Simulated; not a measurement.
# Ta_Sn (−1) in a 72-atom cell of SnO2 (P4_2/mnm)

Aim: the structure, spin and electronic states of Ta_Sn in SnO2 (P4_2/mnm) with charge −1. The model is a cell of 72 host atoms with 1 Sn taken out and 1 Ta put in.

Main program and level: unnamed code; plane-wave PAW DFT, r2SCAN; relaxation and single points of a defect supercell at fixed charge in a uniform background.

### Step 1. The starting structure

The cell holds 72 atoms: 23 Sn, 48 O and 1 Ta. Its edges and angles: a = 9.516 Å, b = 9.516 Å, c = 9.602 Å, α = 90.0°, β = 90.0°, γ = 90.0°. It derives from SnO2 (space group P4_2/mnm). Nearest the centre at fractional (0.500, 0.500, 0.667): Ta68 at 0.00 Å, O71 at 2.06 Å, O18 at 2.06 Å, O28 at 2.07 Å, O45 at 2.07 Å, O34 at 2.07 Å, O51 at 2.07 Å, Sn62 at 3.20 Å. The cell carries charge −1.

The host's dielectric constants go in as inputs: (4.60, 4.60, 4.91) for the electrons alone, (13.48, 13.48, 10.42) with the ions, from a response run on this crystal (DFPT, PBEsol) at that run's own cell.

The cell's shortest repeat is 9.5 Å.

The total moment is held at 2 μB.

### Step 2. Relaxing the atoms, r2SCAN

Each atom starts 0.05 Å or so off its site in a random direction: a symmetric start keeps its symmetry, and would miss off-centre moves and Jahn–Teller distortions. Forces are taken at one point at (¼, ¼, ¼). The cell holds 1 electron more than the neutral one, with a uniform background that keeps it neutral on the whole. The moment is locked at 2 μB to get this spin state; other moments, where tried, are runs of their own.

Contents of qm1_M2.relax/input.yaml:

```yaml
crystal:
  lattice:
    - [9.51550307, 0.0, 0.0]
    - [0.0, 9.51550307, 0.0]
    - [0.0, 0.0, 9.60204439]
  atoms:
    - { symbol: Sn, position: [0.25, 0.25, 0.16666667] }
    - { symbol: Sn, position: [0.0, 0.0, 0.0] }
    - { symbol: O, position: [0.09702862, 0.40297138, 0.16666667] }
    - { symbol: O, position: [0.40297138, 0.09702862, 0.16666667] }
    - { symbol: O, position: [0.15297138, 0.15297138, 0.0] }
    - { symbol: O, position: [0.34702862, 0.34702862, 0.0] }
    - { symbol: Sn, position: [0.25, 0.25, 0.5] }
    - { symbol: Sn, position: [0.0, 0.0, 0.33333333] }
    - { symbol: O, position: [0.09702862, 0.40297138, 0.5] }
    - { symbol: O, position: [0.40297138, 0.09702862, 0.5] }
    - { symbol: O, position: [0.15297138, 0.15297138, 0.33333333] }
    - { symbol: O, position: [0.34702862, 0.34702862, 0.33333333] }
    - { symbol: Sn, position: [0.25, 0.25, 0.83333333] }
    - { symbol: Sn, position: [0.0, 0.0, 0.66666667] }
    - { symbol: O, position: [0.09702862, 0.40297138, 0.83333333] }
    - { symbol: O, position: [0.40297138, 0.09702862, 0.83333333] }
    - { symbol: O, position: [0.15297138, 0.15297138, 0.66666667] }
    - { symbol: O, position: [0.34702862, 0.34702862, 0.66666667] }
    - { symbol: Sn, position: [0.25, 0.75, 0.16666667] }
    - { symbol: Sn, position: [0.0, 0.5, 0.0] }
    - { symbol: O, position: [0.09702862, 0.90297138, 0.16666667] }
    - { symbol: O, position: [0.40297138, 0.59702862, 0.16666667] }
    - { symbol: O, position: [0.15297138, 0.65297138, 0.0] }
    - { symbol: O, position: [0.34702862, 0.84702862, 0.0] }
    - { symbol: Sn, position: [0.25, 0.75, 0.5] }
    - { symbol: Sn, position: [0.0, 0.5, 0.33333333] }
    - { symbol: O, position: [0.09702862, 0.90297138, 0.5] }
    - { symbol: O, position: [0.40297138, 0.59702862, 0.5] }
    - { symbol: O, position: [0.15297138, 0.65297138, 0.33333333] }
    - { symbol: O, position: [0.34702862, 0.84702862, 0.33333333] }
    - { symbol: Sn, position: [0.25, 0.75, 0.83333333] }
    - { symbol: Sn, position: [0.0, 0.5, 0.66666667] }
    - { symbol: O, position: [0.09702862, 0.90297138, 0.83333333] }
    - { symbol: O, position: [0.40297138, 0.59702862, 0.83333333] }
    - { symbol: O, position: [0.15297138, 0.65297138, 0.66666667] }
    - { symbol: O, position: [0.34702862, 0.84702862, 0.66666667] }
    - { symbol: Sn, position: [0.75, 0.25, 0.16666667] }
    - { symbol: Sn, position: [0.5, 0.0, 0.0] }
    - { symbol: O, position: [0.59702862, 0.40297138, 0.16666667] }
    - { symbol: O, position: [0.90297138, 0.09702862, 0.16666667] }
    - { symbol: O, position: [0.65297138, 0.15297138, 0.0] }
    - { symbol: O, position: [0.84702862, 0.34702862, 0.0] }
    - { symbol: Sn, position: [0.75, 0.25, 0.5] }
    - { symbol: Sn, position: [0.5, 0.0, 0.33333333] }
    - { symbol: O, position: [0.59702862, 0.40297138, 0.5] }
    - { symbol: O, position: [0.90297138, 0.09702862, 0.5] }
    - { symbol: O, position: [0.65297138, 0.15297138, 0.33333333] }
    - { symbol: O, position: [0.84702862, 0.34702862, 0.33333333] }
    - { symbol: Sn, position: [0.75, 0.25, 0.83333333] }
    - { symbol: Sn, position: [0.5, 0.0, 0.66666667] }
    - { symbol: O, position: [0.59702862, 0.40297138, 0.83333333] }
    - { symbol: O, position: [0.90297138, 0.09702862, 0.83333333] }
    - { symbol: O, position: [0.65297138, 0.15297138, 0.66666667] }
    - { symbol: O, position: [0.84702862, 0.34702862, 0.66666667] }
    - { symbol: Sn, position: [0.75, 0.75, 0.16666667] }
    - { symbol: Sn, position: [0.5, 0.5, 0.0] }
    - { symbol: O, position: [0.59702862, 0.90297138, 0.16666667] }
    - { symbol: O, position: [0.90297138, 0.59702862, 0.16666667] }
    - { symbol: O, position: [0.65297138, 0.65297138, 0.0] }
    - { symbol: O, position: [0.84702862, 0.84702862, 0.0] }
    - { symbol: Sn, position: [0.75, 0.75, 0.5] }
    - { symbol: Sn, position: [0.5, 0.5, 0.33333333] }
    - { symbol: O, position: [0.59702862, 0.90297138, 0.5] }
    - { symbol: O, position: [0.90297138, 0.59702862, 0.5] }
    - { symbol: O, position: [0.65297138, 0.65297138, 0.33333333] }
    - { symbol: O, position: [0.84702862, 0.84702862, 0.33333333] }
    - { symbol: Sn, position: [0.75, 0.75, 0.83333333] }
    - { symbol: Ta, position: [0.5, 0.5, 0.66666667] }
    - { symbol: O, position: [0.59702862, 0.90297138, 0.83333333] }
    - { symbol: O, position: [0.90297138, 0.59702862, 0.83333333] }
    - { symbol: O, position: [0.65297138, 0.65297138, 0.66666667] }
    - { symbol: O, position: [0.84702862, 0.84702862, 0.66666667] }
  host:
    repeats: [2, 2, 3]
    atoms:
      - { symbol: Sn, position: [0.5, 0.5, 0.5] }
      - { symbol: Sn, position: [0.0, 0.0, 0.0] }
      - { symbol: O, position: [0.19405723, 0.80594277, 0.5] }
      - { symbol: O, position: [0.80594277, 0.19405723, 0.5] }
      - { symbol: O, position: [0.30594277, 0.30594277, 0.0] }
      - { symbol: O, position: [0.69405723, 0.69405723, 0.0] }
total_charge: -1
basis:
  ecutwfc: 500
  xc_grid: 2
hamiltonian:
  xc: r2scan
  pseudopotentials: { kind: paw, paw: { folder: soft_1 } }
kpoints:
  mp_grid: { grid: [1, 1, 1], shift: [0.25, 0.25, 0.25] }
magnetization:
  spin_polarized: true
  initial_magnetization: 2
  spin_locking: { lock_magnetization: hard }
scf:
  occupations: { method: fixed }
  max_iter: 100
output:
  forces: true
  charged_corrections:
    epsilon: [4.6, 4.6, 4.91]
    static_epsilon: [13.48, 13.48, 10.42]
    defect_position: [0.5, 0.5, 0.666667]
relax:
  f_tol: 0.02
  max_steps: 80
  random_displacement: { amplitude: 0.05, seed: 4766 }
checkpoint:
  write: "../qm1_M2.relax.run"
  compress: false
  write_wavefunctions: true
  write_every: 100000
```

On the command line:

```bash
$ dft run input.yaml --threads 4 --pin off --max-ram 15073MiB --backend cpu --events-out ev --progress --plain --runs-dir out
```

Numbers of over 12 decimals in the logs are rounded to 6 here.

The program printed:

```text
[... repeated set-up lines and file paths are left out, and long positions are rounded to six places ...]
Warning: This run holds its total moment fixed (magnetization.spin_locking.lock_magnetization: hard) and mixes its density by anderson or broyden (scf.mixing.algorithm, typed or taken by auto). [...]
Engine: dft, aarch64-unknown-linux-gnu
Pseudopotentials: kind: paw
Pseudopotential: Sn, paw, valence charge 14, recommended cutoff 500 eV (meta_gga), soft_1/Sn.paw
Pseudopotential: O, paw, valence charge 6, recommended cutoff 500 eV (meta_gga), soft_1/O.paw
Pseudopotential: Ta, paw, valence charge 13, recommended cutoff 500 eV (meta_gga), soft_1/Ta.paw
Functional definition: r2SCAN
  parameter k0 = 0.174
  parameter k1 = 0.065
  parameter a1 = 4.9479
  exchange = r2scan_x(k0 = k0, k1 = k1, a1 = a1)
  correlation = r2scan_c
Crystal: 72 atoms, lattice volume = 869.415 Å³
Basis set: ecut = 500 eV, 22119 PW (Γ), exchange–correlation on 144×144×144 points (8 copies of the dense FFT grid, shifted against one another)
Bands: 385, of which v1, the nominal top of the filled ones, is band 312 counted from 1 (311 counted from 0)
Symmetry: 1 space group operations
k-points: 1
Non-local potential: Sn, projectors of the file, l = 0: 2, l = 1: 2, l = 2: 2, l = 3: 1
Non-local potential: O, projectors of the file, l = 0: 2, l = 1: 2, l = 2: 1
Non-local potential: Ta, projectors of the file, l = 0: 3, l = 1: 2, l = 2: 2, l = 3: 1
PAW form: soft (Blöchl's): semilocal exchange-correlation on the pseudo side does not see the compensation charge
PAW frozen core: Sn, regenerated for the run's functional (the file was generated under x = pbe(κ = 0.804, μ = 0.219515), c = pbe(β = 0.066725))
PAW frozen core: O, regenerated for the run's functional (the file was generated under x = pbe(κ = 0.804, μ = 0.219515), c = pbe(β = 0.066725))
PAW frozen core: Ta, regenerated for the run's functional (the file was generated under x = pbe(κ = 0.804, μ = 0.219515), c = pbe(β = 0.066725))
PAW one-centre angular grid: Sn, 590 points (default); XC on 160 Gauss nodes
PAW one-centre angular grid: O, 302 points (default); XC on 160 Gauss nodes
PAW one-centre angular grid: Ta, 590 points (default); XC on 160 Gauss nodes
Initial density: superposition of atomic densities (chi_scale 0.1, normalization cell, long waves kept (reshape's long-wave potential 0.17 eV rms))
Starting moments: Σ|m| = 2 μB on 72 of 72 sites
Initial wavefunctions: pseudopotential atomic-orbital guess
Functional: x = r2scan, c = r2scan; τ floored in thin density (d = 2e-4 eV/Å³)
SCF iter   1: F=—  HF=-176127.621601 eV  |F-HF|=—  |Δ(HF+E_count)|=         —  Δρ=4.07e-2 (↑3.94e-2 ↓4.07e-2)  dr2=4.55e1  dr2_τ=1.56e0  dr2_m=2.77e-1  M=2.000 μB ∫|m|=2.020 μB  β_m=1.20  ethr=3.10e-3  ⟨swp⟩=4.0  Hψ=2464  notcnv=0  defer=140
preconditioner: auto → Resta (q_TF=auto, 2.582 Å⁻¹)  ε∞=3.3  [insulator: Δε(μ)=0.622 eV  Ē_g=20.718 eV  n_scr=250 (ndim 8)  ℏωp=31.3 eV  f_vac=0.000  ε∞_Penn≈3.3]
spin=Collinear: Resta preconditioning applied to the charge; magnetization (m = ρ↑ − ρ↓) channel mixes plain (no charge-response kernel on spin).
SCF iter   2: F=—  HF=-176125.237127 eV  |F-HF|=—  |Δ(HF+E_count)|=    2.38e0  Δρ=2.62e-2 (↑2.62e-2 ↓2.61e-2)  dr2=1.78e1  dr2_τ=1.25e-1  dr2_m=3.29e-3  M=2.000 μB ∫|m|=2.106 μB  β_m=1.20  ethr=3.10e-3  ⟨swp⟩=2.0  Hψ=1471  notcnv=0  defer=133  κ⁻¹=1.0e0(r=1)
SCF iter   3: F=—  HF=-176125.704193 eV  |F-HF|=—  |Δ(HF+E_count)|=   4.67e-1  Δρ=1.33e-2 (↑1.32e-2 ↓1.33e-2)  dr2=3.12e0  dr2_τ=4.55e-2  dr2_m=3.27e-3  M=2.000 μB ∫|m|=2.119 μB  β_m=1.20  ethr=2.85e-3  ⟨swp⟩=2.5  Hψ=1169  notcnv=0  defer=136  κ⁻¹=1.0e-1(r=2)
SCF iter   4: F=—  HF=-176126.082205 eV  |F-HF|=—  |Δ(HF+E_count)|=   3.78e-1  Δρ=6.65e-3 (↑6.55e-3 ↓6.65e-3)  dr2=6.31e-1  dr2_τ=1.65e-2  dr2_m=1.00e-3  M=2.000 μB ∫|m|=2.132 μB  β_m=1.20  ethr=5.01e-4  ⟨swp⟩=2.5  Hψ=1260  notcnv=0  defer=141  κ⁻¹=1.4e-2(r=3)
SCF iter   5: F=—  HF=-176126.191166 eV  |F-HF|=—  |Δ(HF+E_count)|=   1.09e-1  Δρ=1.37e-3 (↑1.37e-3 ↓1.32e-3)  dr2=4.09e-2  dr2_τ=9.40e-4  dr2_m=8.30e-4  M=2.000 μB ∫|m|=2.141 μB  β_m=1.20  ethr=1.01e-4  ⟨swp⟩=3.0  Hψ=1198  notcnv=0  defer=142  κ⁻¹=1.4e-3(r=4)
SCF iter   6: F=—  HF=-176126.208017 eV  |F-HF|=—  |Δ(HF+E_count)|=   1.69e-2  Δρ=7.90e-4 (↑7.43e-4 ↓7.90e-4)  dr2=9.76e-3  dr2_τ=2.72e-4  dr2_m=1.11e-4  M=2.000 μB ∫|m|=2.140 μB  β_m=1.20  ethr=6.55e-6  ⟨swp⟩=2.5  Hψ=1364  notcnv=0  defer=142  κ⁻¹=5.1e-4(r=5)
SCF iter   7: F=—  HF=-176126.214971 eV  |F-HF|=—  |Δ(HF+E_count)|=   6.95e-3  Δρ=3.84e-4 (↑3.84e-4 ↓3.75e-4)  dr2=2.24e-3  dr2_τ=7.01e-5  dr2_m=1.05e-5  M=2.000 μB ∫|m|=2.139 μB  β_m=1.20  ethr=1.56e-6  ⟨swp⟩=2.0  Hψ=1260  notcnv=0  defer=142  κ⁻¹=4.5e-5(r=6)
SCF iter   8: F=—  HF=-176126.216531 eV  |F-HF|=—  |Δ(HF+E_count)|=   1.56e-3  Δρ=1.33e-4 (↑1.25e-4 ↓1.33e-4)  dr2=3.35e-4  dr2_τ=8.00e-6  dr2_m=4.08e-6  M=2.000 μB ∫|m|=2.139 μB  β_m=1.20  ethr=3.59e-7  ⟨swp⟩=2.0  Hψ=1255  notcnv=0  defer=142  κ⁻¹=1.1e-5(r=7)
SCF iter   9: F=—  HF=-176126.216622 eV  |F-HF|=—  |Δ(HF+E_count)|=   9.03e-5  Δρ=4.32e-5 (↑4.18e-5 ↓4.32e-5)  dr2=4.53e-5  dr2_τ=7.08e-7  dr2_m=5.02e-7  M=2.000 μB ∫|m|=2.139 μB  β_m=1.20  ethr=5.37e-8  ⟨swp⟩=2.0  Hψ=1256  notcnv=0  defer=142  κ⁻¹=2.0e-6(r=8)
SCF iter  10: F=—  HF=-176126.216636 eV  |F-HF|=—  |Δ(HF+E_count)|=   1.41e-5  Δρ=1.86e-5 (↑1.83e-5 ↓1.86e-5)  dr2=7.97e-6  dr2_τ=1.62e-7  dr2_m=1.04e-7  M=2.000 μB ∫|m|=2.139 μB  β_m=1.20  ethr=1.60e-9  ⟨swp⟩=4.0  Hψ=2233  notcnv=0  κ⁻¹=6.8e-7(r=8)
SCF iter  11: F=-176126.216641 eV  HF=-176126.216640 eV  |F-HF|=3.82e-7  |Δ(HF+E_count)|=   4.45e-6  Δρ=9.88e-6 (↑9.88e-6 ↓9.77e-6)  dr2=1.46e-6  dr2_τ=5.80e-8  dr2_m=2.19e-8  M=2.000 μB ∫|m|=2.139 μB  ethr=1.28e-9  ⟨swp⟩=3.0  Hψ=1975  notcnv=0
SCF 1 converged in 11 iterations: F = -176126.216641 eV  dr2 = 1.46e-6
  greatest PAW one-centre occupation: 0.999 electrons in one spin orbital (limit 2), on the Ta atom at site 67 (counted from 0), in its partial waves of l = 0
relax step   1: F+E_penalty+E_count = -176126.21664059 eV  Δ(F+E_penalty+E_count) = +0.000e0 eV  max|allowed force component| = 2.486e0 eV/Å  Δτ_max = 0.0000 Å  (11 SCF iters, dr2 threshold 1.00e-5 eV, accepted)
[... the SCF cycles and remarks between the steps are left out from here to the last step ...]
relax step   2: F+E_penalty+E_count = -176127.80113818 eV  Δ(F+E_penalty+E_count) = -1.584e0 eV  max|allowed force component| = 6.689e-1 eV/Å  Δτ_max = 0.1045 Å  (7 SCF iters, dr2 threshold 1.00e-4 eV, accepted)
[...]
SCF iter   3: F=—  HF=-176128.116036 eV  |F-HF|=—  |Δ(HF+E_count)|=   1.74e-5  Δρ=1.41e-4 (↑1.40e-4 ↓1.41e-4)  dr2=3.20e-4  dr2_τ=6.40e-6  dr2_m=6.00e-8  M=2.000 μB ∫|m|=2.141 μB  β_m=1.20  ethr=1.51e-7  ⟨swp⟩=2.0  Hψ=857  notcnv=0  defer=137  κ⁻¹=2.6e-2(r=2)
SCF iter   4: F=—  HF=-176128.116100 eV  |F-HF|=—  |Δ(HF+E_count)|=   6.35e-5  Δρ=3.97e-5 (↑3.77e-5 ↓3.97e-5)  dr2=4.49e-5  dr2_τ=4.01e-7  dr2_m=3.61e-8  M=2.000 μB ∫|m|=2.141 μB  β_m=1.20  ethr=5.13e-8  ⟨swp⟩=2.0  Hψ=1217  notcnv=0  defer=136  κ⁻¹=6.2e-4(r=3)
SCF iter   5: F=—  HF=-176128.117240 eV  |F-HF|=—  |Δ(HF+E_count)|=   1.14e-3  Δρ=1.93e-5 (↑1.93e-5 ↓1.72e-5)  dr2=1.05e-5  dr2_τ=1.17e-7  dr2_m=4.58e-8  M=2.000 μB ∫|m|=2.141 μB  β_m=1.20  ethr=7.20e-9  ⟨swp⟩=2.0  Hψ=1088  notcnv=0  defer=136  κ⁻¹=3.3e-4(r=4)
SCF iter   6: F=—  HF=-176128.117241 eV  |F-HF|=—  |Δ(HF+E_count)|=   1.15e-6  Δρ=6.35e-6 (↑5.79e-6 ↓6.35e-6)  dr2=7.71e-7  dr2_τ=1.73e-8  dr2_m=1.12e-8  M=2.000 μB ∫|m|=2.141 μB  β_m=1.20  ethr=1.68e-9  ⟨swp⟩=2.0  Hψ=1207  notcnv=0  defer=136  κ⁻¹=1.3e-4(r=5)
SCF iter   7: F=—  HF=-176128.117242 eV  |F-HF|=—  |Δ(HF+E_count)|=   3.98e-7  Δρ=3.54e-6 (↑3.48e-6 ↓3.54e-6)  dr2=1.97e-7  dr2_τ=5.41e-9  dr2_m=1.11e-9  M=2.000 μB ∫|m|=2.141 μB  β_m=1.20  ethr=1.24e-10  ⟨swp⟩=2.0  Hψ=1247  notcnv=0  defer=136  κ⁻¹=1.2e-5(r=6)
SCF iter   8: F=-176128.117242 eV  HF=-176128.117242 eV  |F-HF|=1.33e-7  |Δ(HF+E_count)|=   2.72e-7  Δρ=2.33e-6 (↑2.33e-6 ↓2.26e-6)  dr2=8.40e-8  dr2_τ=1.94e-9  dr2_m=2.94e-10  M=2.000 μB ∫|m|=2.141 μB  ethr=1.60e-11  ⟨swp⟩=3.5  Hψ=2020  notcnv=0
SCF 4 converged in 8 iterations: F = -176128.117242 eV  dr2 = 8.40e-8
relax step   4: F+E_penalty+E_count = -176128.11724217 eV  Δ(F+E_penalty+E_count) = -2.422e-3 eV  max|allowed force component| = 8.534e-3 eV/Å  Δτ_max = 0.0081 Å  (8 SCF iters, accepted)
NSCF: frozen V_eff on 1 k-points
the band table was solved once a step of the walk had ended and its energy, with any forces and stress, was formed, with the checks that follow a solve (3356 applications of the Hamiltonian). They found nothing against the state; [...]
iter 1 solved again at ethr=1.35e-11 eV; its pass at ethr=3.10e-3 eV (dr2=8.40e-8 eV) is discarded
SCF iter   1: F=—  HF=-176128.117242 eV  |F-HF|=—  |Δ(HF+E_count)|=         —  Δρ=2.32e-6 (↑2.32e-6 ↓2.26e-6)  dr2=8.40e-8  dr2_τ=1.94e-9  dr2_m=2.95e-10  M=2.000 μB ∫|m|=2.141 μB  β_m=1.20  ethr=1.35e-11  ⟨swp⟩=1.0  Hψ=2138  notcnv=0
SCF iter   2: F=-176128.117242 eV  HF=-176128.117242 eV  |F-HF|=7.39e-8  |Δ(HF+E_count)|=   6.83e-8  Δρ=1.74e-6 (↑1.73e-6 ↓1.74e-6)  dr2=5.24e-8  dr2_τ=1.10e-9  dr2_m=7.80e-12  M=2.000 μB ∫|m|=2.141 μB  ethr=1.35e-11  ⟨swp⟩=3.0  Hψ=1566  notcnv=0
SCF 5 converged in 2 iterations: F = -176128.117242 eV  dr2 = 5.24e-8
NSCF: frozen V_eff on 1 k-points
the band table was solved once a step of the walk had ended and its energy, with any forces and stress, was formed, with the checks that follow a solve (2425 applications of the Hamiltonian). They found nothing against the state; [...]
SCF converged after 2 iterations
Stability not checked: this state was not tested for a lower state beside it, because the mixer in use, unlike msr1, does not test its closes by its own steps (another_mixer; see scf.mixing.algorithm and scf.lower_state_search)
Magnetization: 2.0000 μB (313.0000 up, 311.0000 down)
Absolute magnetization: 2.1237 μB (∫|ρ↑−ρ↓|, with the PAW one-centre terms)
Spin contamination: 0.0031 ħ² per cell (⟨S²⟩ above its minimum at these occupations)
Per-site moments (μB) at R_I (Å): [(0.009923, 0.848518), (0.00853215, 0.846320), (0.00788699, 0.848518), [... 69 left out ...]
Free energy (F): -176128.117242 eV
Harris-Foulkes:  -176128.117242 eV  (|F-HF|=7.39e-8)
Internal energy: -176128.117242 eV  (E = F + TS)
E sigma→0 (E₀):  -176128.117242 eV
Fermi energy:    12.088496 (↑ 12.240322, ↓ 8.802223) eV
--- Per-component energies (eV) ---
  E_band       = -2031.663942
  E_kinetic    = 12499.130605
  E_local      = -38088.663333  (includes V_loc(G=0)·N_el)
  E_nonlocal   = 5823.927545
  E_hartree    = 17252.989588
  E_xc         = -6360.340655
  E_vxc        = -7107.461206  (∫ρ·V_xc dr)
  E_paw        = -117451.786374  (= ΣΔE_a)
  E_vpaw       = -10107.188175  (= ΣTr[D̂ρ^β])
  E_aug_tail   = 0.014600  (compensation charges beyond the density's cutoff)
  E_vtau       = 442.596607  (kinetic-family band-sum trace: ∫τ·v_τ [+ j·A + Jᵃ·Aᵃ] dr)
  E_ewald      = -49818.011895
  E_core_change = 14.622676  (= ΣΔE_core)
  E_smearing   = -0.000000  (= −TS)
  E_closure    = 0.000000  (closes the sum)
  E_deformation_potential = -17.712734  (in the stress; not in F)
  Σ components = -176128.117242   (vs F -176128.117242, Δ=0.00e0)
--- Forces (eV/Å), atoms counted from 1 ---
  atom   1  Sn    -0.00210781    -0.00127763    -0.00072038
  atom   2  Sn    -0.00058770    -0.00081948    -0.00182738
  [... 15 atoms left out ...]
  atom  18  O     -0.00044846     0.00524674     0.00702820
  [... 9 atoms left out ...]
  atom  28  O     -0.00126515    -0.00228340     0.00140145
  [... 5 atoms left out ...]
  atom  34  O      0.00147078    -0.00082830     0.00176031
  [... 10 atoms left out ...]
  atom  45  O     -0.00195829     0.00150652    -0.00028428
  [... 5 atoms left out ...]
  atom  51  O      0.00088442     0.00024221    -0.00102311
  [... 1 atom left out ...]
  atom  53  O     -0.00249512     0.00139352    -0.00132481
  [... 2 atoms left out ...]
  atom  56  Sn    -0.00045946     0.00125311     0.00283280
  [... 5 atoms left out ...]
  atom  62  Sn    -0.00105811    -0.00172029    -0.00037414
  [... 5 atoms left out ...]
  atom  68  Ta     0.00096918    -0.00080768    -0.00024646
  [... 2 atoms left out ...]
  atom  71  O     -0.00330833    -0.00315346    -0.00509929
  [... 1 atom left out ...]
  max |Σ_I F_I| component: 9.76e-4 eV/Å
--- Charged-cell corrections in eV (Makov–Payne, q = -1.000 e, ε = [13.480, 13.480, 10.420]) ---
  F (periodic)     = -176128.117242  (uncorrected; the corrections below are reported, never added to it)
  E_corr1          = +0.171879  (monopole, q²α_M/2ε̄L, of the cell on which ε is isotropic)
  F Makov-Payne    = -176127.945363  (F + E_corr1; no measured alignment; for a localised charge, not one spread in a band: unchecked)
  no potential alignment in this run, which stands beside a crystal: run the host's input off dft write-host-input, and read the two finished runs by dft place-levels (neither reads a slab, a wire or a sheet, whose cell leaves a vacuum)
--- Band table (eV) ---
  k-point 0 ↑: bands = ["-59.3922", "-25.4589", "-25.4235", "-25.2738", [... 377 left out ...] "20.8671", "20.9029", "20.9197", "20.9452"]
  k-point 0 ↓: bands = ["-59.0541", "-25.3083", "-24.8135", "-24.5021", [... 377 left out ...] "20.9177", "20.9553", "20.9693", "20.9953"]
--- Relaxed structure (4 steps of the walk, 4 accepted, 0 SCFs on fresh bases) ---
  F+E_penalty+E_count = -176128.11724217 eV   max|allowed force component| = 8.534e-3 eV/Å
  atoms:
    - { symbol: Sn, position: [0.249972, 0.249661, 0.166868] }
    - { symbol: Sn, position: [0.000529, 0.000173, -0.000109] }
    [... 15 atoms left out ...]
    - { symbol: O, position: [0.350588, 0.350054, 0.666909] }
    [... 9 atoms left out ...]
    - { symbol: O, position: [0.404952, 0.595707, 0.501253] }
    [... 5 atoms left out ...]
    - { symbol: O, position: [0.404940, 0.595719, 0.832505] }
    [... 10 atoms left out ...]
    - { symbol: O, position: [0.596056, 0.404612, 0.501273] }
    [... 5 atoms left out ...]
    - { symbol: O, position: [0.596078, 0.404659, 0.832538] }
    [... 1 atom left out ...]
    - { symbol: O, position: [0.653181, 0.152819, 0.666778] }
    [... 2 atoms left out ...]
    - { symbol: Sn, position: [0.500491, 0.500151, 0.001497] }
    [... 5 atoms left out ...]
    - { symbol: Sn, position: [0.500516, 0.500166, 0.332283] }
    [... 5 atoms left out ...]
    - { symbol: Ta, position: [0.500487, 0.500164, 0.666891] }
    [... 2 atoms left out ...]
    - { symbol: O, position: [0.650470, 0.650208, 0.666902] }
    [... 1 atom left out ...]
```

The job ended after 4.5 min (4 threads of Arm Neoverse V2, shared host; peak memory 4.9 GiB; 18 min of CPU time).

[end of part 1 of 2]

[Logs are printed without paths, hosts, clocks, repeated set-up lines and the standing remarks that a program may print on its own settings, such as how far it seeks lower states.]

[Hosts, paths, dates, database ids (printed as entryN), source tags and the programs' standing remarks are cut or masked in the printed files.]

[A defect's name tells the site on which it was built; relaxed atoms can leave that site.]

[For some hosts the program warned that the k-mesh of the response run may be too coarse for force constants and the static dielectric constant; such warnings are not shown here.]
